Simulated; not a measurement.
# Charge state +2 of Nb_Al in AlN (P6_3mc), part 2 of 2

How does the lattice of AlN (P6_3mc) respond to Nb_Al at charge +2, and which states lie at the filling edge? The model is a cell of 72 host atoms with 1 Al taken out and 1 Nb put in.

Plane-wave PAW DFT, r2SCAN; relaxation and single points of a defect supercell at fixed charge in a uniform background.

So far: The starting structure; Geometry, r2SCAN.

## Step 2: Geometry, r2SCAN (continued)

Level of this step: plane-wave PAW DFT, r2SCAN; relaxation of all atoms of a defect supercell at fixed charge in a uniform background; PAW set soft_1.

Step by step:

| step | energy less that of the first step (eV) | largest force component (eV/Å) |
| --- | --- | --- |
| 1 | 0.0000 | 3.1209 |
| 2 | -2.3049 | 1.5038 |
| 3 | -2.9971 | 0.2894 |
| 4 | -3.0155 | 0.0465 |
| 5 | -3.0146 | 0.0928 |
| 6 | -3.0160 | 0.0083 |

Relaxation step 5 was tried and not accepted.

The atoms that moved most (Å, from the sites as typed, ahead of the random displacement, the mean shift of all atoms taken out):

| atom | dx | dy | dz | length |
| --- | --- | --- | --- | --- |
| Al33 | 0.033 | -0.019 | -0.082 | 0.090 |
| Al9 | -0.031 | -0.016 | -0.080 | 0.087 |
| Al41 | -0.001 | 0.035 | -0.080 | 0.087 |
| Al37 | 0.051 | -0.030 | 0.047 | 0.075 |
| Al45 | 0.001 | 0.058 | 0.046 | 0.074 |
| Al13 | -0.049 | -0.029 | 0.046 | 0.073 |
| Al58 | 0.062 | 0.020 | 0.017 | 0.068 |
| Al26 | 0.014 | -0.064 | 0.017 | 0.068 |

The largest force component ends at 0.0083 eV/Å, within the tolerance of 0.02 eV/Å. The energy fell by 3.02 eV, counted from the randomly displaced start.

Neighbours of Nb34 at the end:

| atom | distance (Å) |
| --- | --- |
| N35 | 1.935 |
| N11 | 1.938 |
| N43 | 1.938 |
| N40 | 1.952 |
| N36 | 2.977 |
| Al33 | 3.115 |
| Al9 | 3.116 |
| Al41 | 3.116 |
| Al26 | 3.165 |
| Al58 | 3.165 |
| Al2 | 3.167 |
| Al66 | 3.167 |
| Al10 | 3.170 |
| Al42 | 3.171 |

## Step 3: Single point on the relaxed structure

The relaxed structure is kept and the sampling changed to a 2×2×2 shifted mesh. This run also reports how far each state near the gap is spread.

The sampling is now a 2×2×2 shifted mesh.

Contents of qp2.point/input.yaml:

```yaml
crystal:
  checkpoint: "../qp2.relax.run"
  host: checkpoint
total_charge: 2
basis:
  ecutwfc: 500
  xc_grid: 2
hamiltonian:
  xc: r2scan
  pseudopotentials: { kind: paw, paw: { folder: soft_1 } }
kpoints:
  mp_grid: { grid: [2, 2, 2], shift: [0.5, 0.5, 0.5] }
scf:
  occupations: { method: fermi_dirac, width: 0.01 }
  max_iter: 60
output:
  forces: true
  eigenvalues: true
  charged_corrections:
    epsilon: [4.49, 4.49, 4.72]
    static_epsilon: [8.15, 8.15, 9.65]
    defect_position: [0.444444, 0.555556, 0.499602]
  eigenstates: { localisation: true }
  populations: true
  band_densities: [{ bands: [v1, v1] }, { bands: [c1, c1] }]
  write_density: true
  write_potential: true
  volumetric_format: npy
  elf: true
checkpoint:
  read: "../qp2.relax.run"
  write: "../qp2.point.run"
  compress: false
  write_wavefunctions: false
  write_every: 100000
```

Started as:

```sh
> dft run input.yaml --threads 4 --pin off --max-ram 15073MiB --backend cpu --events-out ev --progress --plain --runs-dir out
```

Numbers of over 12 decimals in the logs are rounded to 6 here.

The log of the run:

```text
[...]
crystal.checkpoint: the structure is that of <dir>, a `relax` run, at its step 6: its result, under r2scan at a charge of 2 e; 72 atoms read, 0 with a starting moment; crystal.structure_sha256 for this input is
[...]
Crystal: 72 atoms, lattice volume = 748.907 Å³
Basis set: ecut = 500 eV, 18913 PW (Γ), exchange–correlation on 144×144×150 points (8 copies of the dense FFT grid, shifted against one another)
Bands: 220, of which v1, the nominal top of the filled ones, is band 148 counted from 1 (147 counted from 0)
Symmetry: 1 space group operations
[...]
k-points: 4 of 8 (time reversal used)
[...]
Stability of the state it starts from, as read at its close in the unpolarized treatment: not read negative (Ritz values of 1 − χ₀K, real part plus size of imaginary part, from 1.0 to 1.4, by its mixing steps under no symmetry)
[...]
SCF iter   7: F=-37465.361284 eV  HF=-37465.361284 eV  |F-HF|=8.56e-9  |Δ(HF+E_count)|=   2.97e-8  Δρ=2.04e-6  dr2=2.56e-8  dr2_τ=5.26e-9  ethr=3.38e-11  ⟨swp⟩=14.0  Hψ=5949  notcnv=0
SCF 1 converged in 7 iterations: F = -37465.361284 eV  dr2 = 2.56e-8
[...]
SCF converged after 7 iterations
Free energy (F): -37465.361284 eV
[...]
Internal energy: -37465.361284 eV  (E = F + TS)
E sigma→0 (E₀):  -37465.361284 eV
Fermi energy:    8.761637 eV
[...]
--- Forces (eV/Å), atoms counted from 1 ---
  atom   1  Al     0.02488354    -0.01629874    -0.02165054
  atom   2  Al     0.02497153     0.02743825     0.00531820
  [... 6 atoms left out ...]
  atom   9  Al     0.02894074    -0.02656174    -0.03383965
  [... 1 atom left out ...]
  atom  11  N      0.04925326    -0.09284826     0.03610161
  [... 1 atom left out ...]
  atom  13  Al     0.02526054    -0.01848243    -0.01880801
  [... 20 atoms left out ...]
  atom  34  Nb    -0.07378221     0.04611935    -0.04968802
  atom  35  N      0.02666453    -0.00900171     0.01703335
  atom  36  N     -0.04533503     0.02709159     0.02899656
  atom  37  Al     0.02686794    -0.01642308    -0.02703011
  [... 2 atoms left out ...]
  atom  40  N     -0.04105737     0.01254418    -0.01007679
  [... 2 atoms left out ...]
  atom  43  N      0.10818262    -0.00038013     0.02666452
  [... 1 atom left out ...]
  atom  45  Al     0.02888082    -0.00986242    -0.01773288
  [... 27 atoms left out ...]
  max |Σ_I F_I| component: 2.15e-2 eV/Å
[...]
F Makov-Payne    = n/a  (the rows are of the electrons' constant alone; dft place-levels tells what screens the charge)
[...]
--- Band table (eV) ---
[...]
[... further k-points left out ...]
--- Löwdin populations: 72 sites ---
  site symbol       q [e]
     0     Al      1.8436
     1     Al      1.8567
  [... 6 atoms left out ...]
     8     Al      1.8533
  [... 1 atom left out ...]
    10      N      5.8533
  [... 1 atom left out ...]
    12     Al      1.8593
  [... 20 atoms left out ...]
    33     Nb     11.6228
    34      N      5.8519
    35      N      6.0536
    36     Al      1.8595
  [... 2 atoms left out ...]
    39      N      5.8548
  [... 2 atoms left out ...]
    42      N      5.8532
  [... 1 atom left out ...]
    44     Al      1.8592
  [... 27 atoms left out ...]
  spilling = 0.008001 (of n_electrons = 296.000000)
--- Band densities, each state counted as filled ---
  window                                       electrons  max residual (eV)  cut levels
  bands: [v1, v1]                               2.000000             3.0e-9           0
  bands: [c1, c1]                               2.000000             2.8e-4           0
```

Run time: 32 s. Hardware: 4 threads of Intel Xeon 6975P-C (Granite Rapids), shared host; peak memory 4.1 GiB; 2 min of CPU time.

Reading the cycles: dr2 is the Hartree energy of the density residual (eV), the measure of convergence; HF is the Harris–Foulkes estimate of the energy, which meets the free energy F at convergence.

Under r2SCAN at a 2×2×2 shifted mesh the largest force component on this structure is 0.11 eV/Å, so it isn't at rest in these settings.

States next to the filling edge at the first k-point, on the run's own zero (eigenstates.tsv). The participation number counts the atoms that a state is spread over, of 72; bands count from 0.

| spin | band | energy (eV) | occupation | participation | largest share on | share |
| --- | --- | --- | --- | --- | --- | --- |
| both | 142 | 6.653 | 2.00 | 33.6 | N55 | 0.07 |
| both | 143 | 6.669 | 2.00 | 33.3 | N39 | 0.06 |
| both | 144 | 6.774 | 2.00 | 42.6 | N36 | 0.04 |
| both | 145 | 6.861 | 2.00 | 34.2 | N7 | 0.06 |
| both | 146 | 6.912 | 2.00 | 36.8 | N56 | 0.05 |
| both | 147 | 6.999 | 2.00 | 38.5 | N24 | 0.05 |
| both | 148 | 10.520 | 0.00 | 2.8 | Nb34 | 0.58 |
| both | 149 | 10.575 | 0.00 | 2.8 | Nb34 | 0.58 |
| both | 150 | 11.493 | 0.00 | 5.8 | Nb34 | 0.38 |
| both | 151 | 11.653 | 0.00 | 5.2 | Nb34 | 0.41 |
| both | 152 | 12.140 | 0.00 | 6.0 | Nb34 | 0.38 |

Under r2SCAN at the first k-point of a 2×2×2 shifted mesh, the highest filled state is spread over 38 of 72 atoms, and the lowest empty one, 3.52 eV above it, is spread over 3 of 72 atoms.

Löwdin populations of the atoms near the centre, and their excess over far atoms of the same element, which can also hold differences between inequivalent host sites (the log counts sites from 0):

| atom | distance from the centre (Å) | electrons | excess |
| --- | --- | --- | --- |
| Nb34 | 0.04 | 11.623 | - |
| N40 | 1.91 | 5.855 | -0.203 |
| N11 | 1.95 | 5.853 | -0.204 |
| N43 | 1.95 | 5.853 | -0.204 |
| N35 | 1.95 | 5.852 | -0.206 |
| N36 | 3.02 | 6.054 | -0.004 |
| Al13 | 3.14 | 1.859 | 0.013 |
| Al45 | 3.14 | 1.859 | 0.013 |

Smooth density of the highest filled band in the ac plane at fractional y = 0.556, through the centre, with atoms of Al and N and Nb within 0.45 Å of it.

Values in units of 1e-2 Å⁻³, 13 rows by 16 columns, each cell a mean:
```
0.1 0.0 0.0 0.2 0.2 0.1 0.0 0.0 0.1 0.1 0.1 0.0 0.0 0.1 0.2 0.2
0.1 0.0 0.0 0.1 0.1 0.1 0.0 0.0 0.0 0.1 0.1 0.0 0.0 0.0 0.2 0.2
0.1 0.4 0.4 0.1 0.0 0.0 0.0 0.0 0.0 0.0 0.0 0.2 0.5 0.2 0.0 0.0
0.2 2.1 1.8 0.2 0.0 0.0 0.2 0.3 0.1 0.0 0.1 0.6 2.8 1.1 0.1 0.0
0.2 2.1 1.8 0.2 0.0 0.0 0.2 0.2 0.1 0.0 0.1 0.7 2.8 0.9 0.1 0.0
0.1 0.3 0.3 0.1 0.0 0.0 0.1 0.1 0.0 0.0 0.0 0.2 0.4 0.2 0.0 0.1
0.1 0.0 0.0 0.0 0.1 0.1 0.1 0.1 0.1 0.0 0.0 0.0 0.0 0.0 0.1 0.2
0.1 0.0 0.0 0.0 0.1 0.0 0.0 0.0 0.0 0.0 0.0 0.0 0.0 0.0 0.1 0.2
0.0 0.1 0.1 0.0 0.0 0.0 0.0 0.0 0.0 0.0 0.0 0.1 0.1 0.0 0.1 0.1
0.2 1.6 1.3 0.2 0.0 0.1 0.3 0.5 0.1 0.0 0.1 0.6 2.0 0.8 0.1 0.0
0.2 2.5 1.9 0.2 0.0 0.1 0.5 0.9 0.2 0.0 0.1 0.6 3.3 1.2 0.1 0.0
0.2 1.3 1.1 0.2 0.0 0.0 0.2 0.3 0.1 0.0 0.0 0.5 1.5 0.7 0.1 0.0
0.1 0.1 0.1 0.1 0.1 0.1 0.0 0.0 0.0 0.1 0.0 0.0 0.1 0.1 0.2 0.2
```
Columns run along a (9.3 Å), rows up along c (10.0 Å). Atoms in or near the plane, at fractional coordinates: Al at (0.11, 0.50), N at (0.11, 0.19), Al at (0.11, 0.00), N at (0.11, 0.69), Nb at (0.44, 0.50), N at (0.44, 0.20), Al at (0.44, 0.00), N at (0.45, 0.69), Al at (0.79, 0.50), N at (0.78, 0.19), Al at (0.78, 0.00), N at (0.78, 0.69).

Smooth density of the lowest empty band in the ac plane at fractional y = 0.556, through the centre, with atoms of Al and N and Nb within 0.45 Å of it.

Values in Å⁻³, 13 rows by 16 columns, each cell a mean:
```
0.00 0.00 0.00 0.00 0.00 0.00 0.00 0.00 0.00 0.00 0.00 0.00 0.00 0.00 0.00 0.00
0.00 0.00 0.00 0.00 0.00 0.00 0.00 0.00 0.00 0.00 0.00 0.00 0.00 0.00 0.00 0.00
0.00 0.00 0.00 0.00 0.00 0.01 0.01 0.00 0.01 0.01 0.00 0.00 0.00 0.00 0.00 0.00
0.00 0.00 0.00 0.00 0.00 0.02 0.04 0.04 0.03 0.01 0.00 0.00 0.00 0.00 0.00 0.00
0.00 0.00 0.00 0.00 0.00 0.01 0.02 0.01 0.01 0.00 0.00 0.00 0.00 0.00 0.00 0.00
0.00 0.00 0.00 0.00 0.01 0.07 0.19 0.13 0.16 0.03 0.00 0.00 0.00 0.00 0.00 0.00
0.00 0.00 0.00 0.00 0.00 0.06 0.27 0.30 0.18 0.02 0.00 0.00 0.00 0.00 0.00 0.00
0.00 0.00 0.00 0.00 0.00 0.05 0.15 0.10 0.13 0.02 0.00 0.00 0.00 0.00 0.00 0.00
0.00 0.00 0.00 0.00 0.00 0.00 0.01 0.00 0.01 0.00 0.00 0.00 0.00 0.00 0.00 0.00
0.00 0.00 0.00 0.00 0.00 0.00 0.00 0.00 0.00 0.00 0.00 0.00 0.00 0.00 0.00 0.00
0.00 0.00 0.00 0.00 0.00 0.00 0.00 0.00 0.00 0.00 0.00 0.00 0.00 0.00 0.00 0.00
0.00 0.00 0.00 0.00 0.00 0.00 0.00 0.00 0.00 0.00 0.00 0.00 0.00 0.00 0.00 0.00
0.00 0.00 0.00 0.00 0.00 0.00 0.00 0.00 0.00 0.00 0.00 0.00 0.00 0.00 0.00 0.00
```
Columns run along a (9.3 Å), rows up along c (10.0 Å). Atoms in or near the plane, at fractional coordinates: Al at (0.11, 0.50), N at (0.11, 0.19), Al at (0.11, 0.00), N at (0.11, 0.69), Nb at (0.44, 0.50), N at (0.44, 0.20), Al at (0.44, 0.00), N at (0.45, 0.69), Al at (0.79, 0.50), N at (0.78, 0.19), Al at (0.78, 0.00), N at (0.78, 0.69).

ELF in the ac plane at fractional y = 0.556, through the centre, with atoms of Al and N and Nb within 0.45 Å of it. It is the smooth field of the valence electrons, not physical close to the nuclei.

Ten even steps from '0' (0.02) to '9' (0.84), each cell a mean:
```
83001788871003888850005888
74002788872004788851016888
52001467641002567531013576
21000134310000234210001243
23454311124543211234543111
78889841379998621589898512
99659961599569832797489723
89438951598349832796269723
69999731378888621589998511
37998410123543100269996200
11222121026775112112221222
50000465258458336620102677
82002787448567358850005888
74002688625984378751015888
52001366521221366521013566
10000123211111133200001243
24554211135664211134543111
78989831489899721589898512
99659951599459942798489723
89438951598359832796269723
69999731379999611589998511
37998410147996300259996200
11221122211211122212221222
51000477740001677620102677
```
Columns run along a (9.3 Å), rows up along c (10.0 Å). Atoms in or near the plane, at fractional coordinates: Al at (0.11, 0.50), N at (0.11, 0.19), Al at (0.11, 0.00), N at (0.11, 0.69), Nb at (0.44, 0.50), N at (0.44, 0.20), Al at (0.44, 0.00), N at (0.45, 0.69), Al at (0.79, 0.50), N at (0.78, 0.19), Al at (0.78, 0.00), N at (0.78, 0.69).

From the caveats of place-levels on the r2SCAN run of this state at a 2×2×2 shifted mesh, each cut to its opening words:

- charge +2: it parts from the run that its charge is read beside by 2 carriers, of which the mean alone is read, by its potential at epsilon [4.49, 4.49, 4.72], taken for [...]
- charge +2: its displacements don't fall off away from the defect: farther atoms stand 0.012 Å off the host's places

## Step 4: Outcome

* charge: +2
* total moment: none, the run has no spin polarisation
* energy gained in the first finished relaxation of this state as set up: 3.02 eV, from the randomly displaced start
* largest displacement from the ideal sites: 0.09 Å
* neighbours of Nb34: N 1.94, N 1.94, N 1.94, N 1.95, N 2.98, Al 3.11, Al 3.12, Al 3.12, Al 3.17, Al 3.17, Al 3.17, Al 3.17, Al 3.17, Al 3.17 Å
* correction by place-levels, image charge and alignment (r2SCAN): 1.62 eV
* move of Nb34 off its site: 0.05 Å
* highest filled state at the first k-point: spread over 38 of 72 atoms
* lowest empty state at the first k-point: 3.52 eV above it, spread over 3 of 72 atoms

In words: At charge +2 the cell relaxes by 3.02 eV from its start (a figure that depends in part on that start) in its first finished relaxation; after the last one (r2SCAN) atoms stand up to 0.09 Å from the ideal sites; at the first k-point the highest filled state is spread over 38 of 72 atoms and the lowest empty one lies 3.52 eV above it. place-levels (r2SCAN) holds charge +2 at 0 μB, and puts (+2/+1) at 2.29 eV above the valence top, with a gap of 4.88 eV. The energy fell by 3.016 eV from the randomly displaced start; against the sites as typed, Al33 ends farthest off, by 0.09 Å, once the mean shift is taken out. Against a neutral run at the same places, place-levels reads the difference in charge as narrow (1.11 Å where it is widest against the cell, wide from 1.40 Å); the carrier so read can be that of either run. What this leaves open: r2SCAN makes the gap too small and tends to spread out bound carriers; force components of up to 0.11 eV/Å remain in a run at the final settings.

[Logs are printed without paths, hosts, clocks, repeated set-up lines and the standing remarks that a program may print on its own settings, such as how far it seeks lower states.]

[Hosts, paths, dates, database ids (printed as entryN), source tags and the programs' standing remarks are cut or masked in the printed files.]

[A defect's name tells the site on which it was built; relaxed atoms can leave that site.]

[For some hosts the program warned that the k-mesh of the response run may be too coarse for force constants and the static dielectric constant; such warnings are not shown here.]
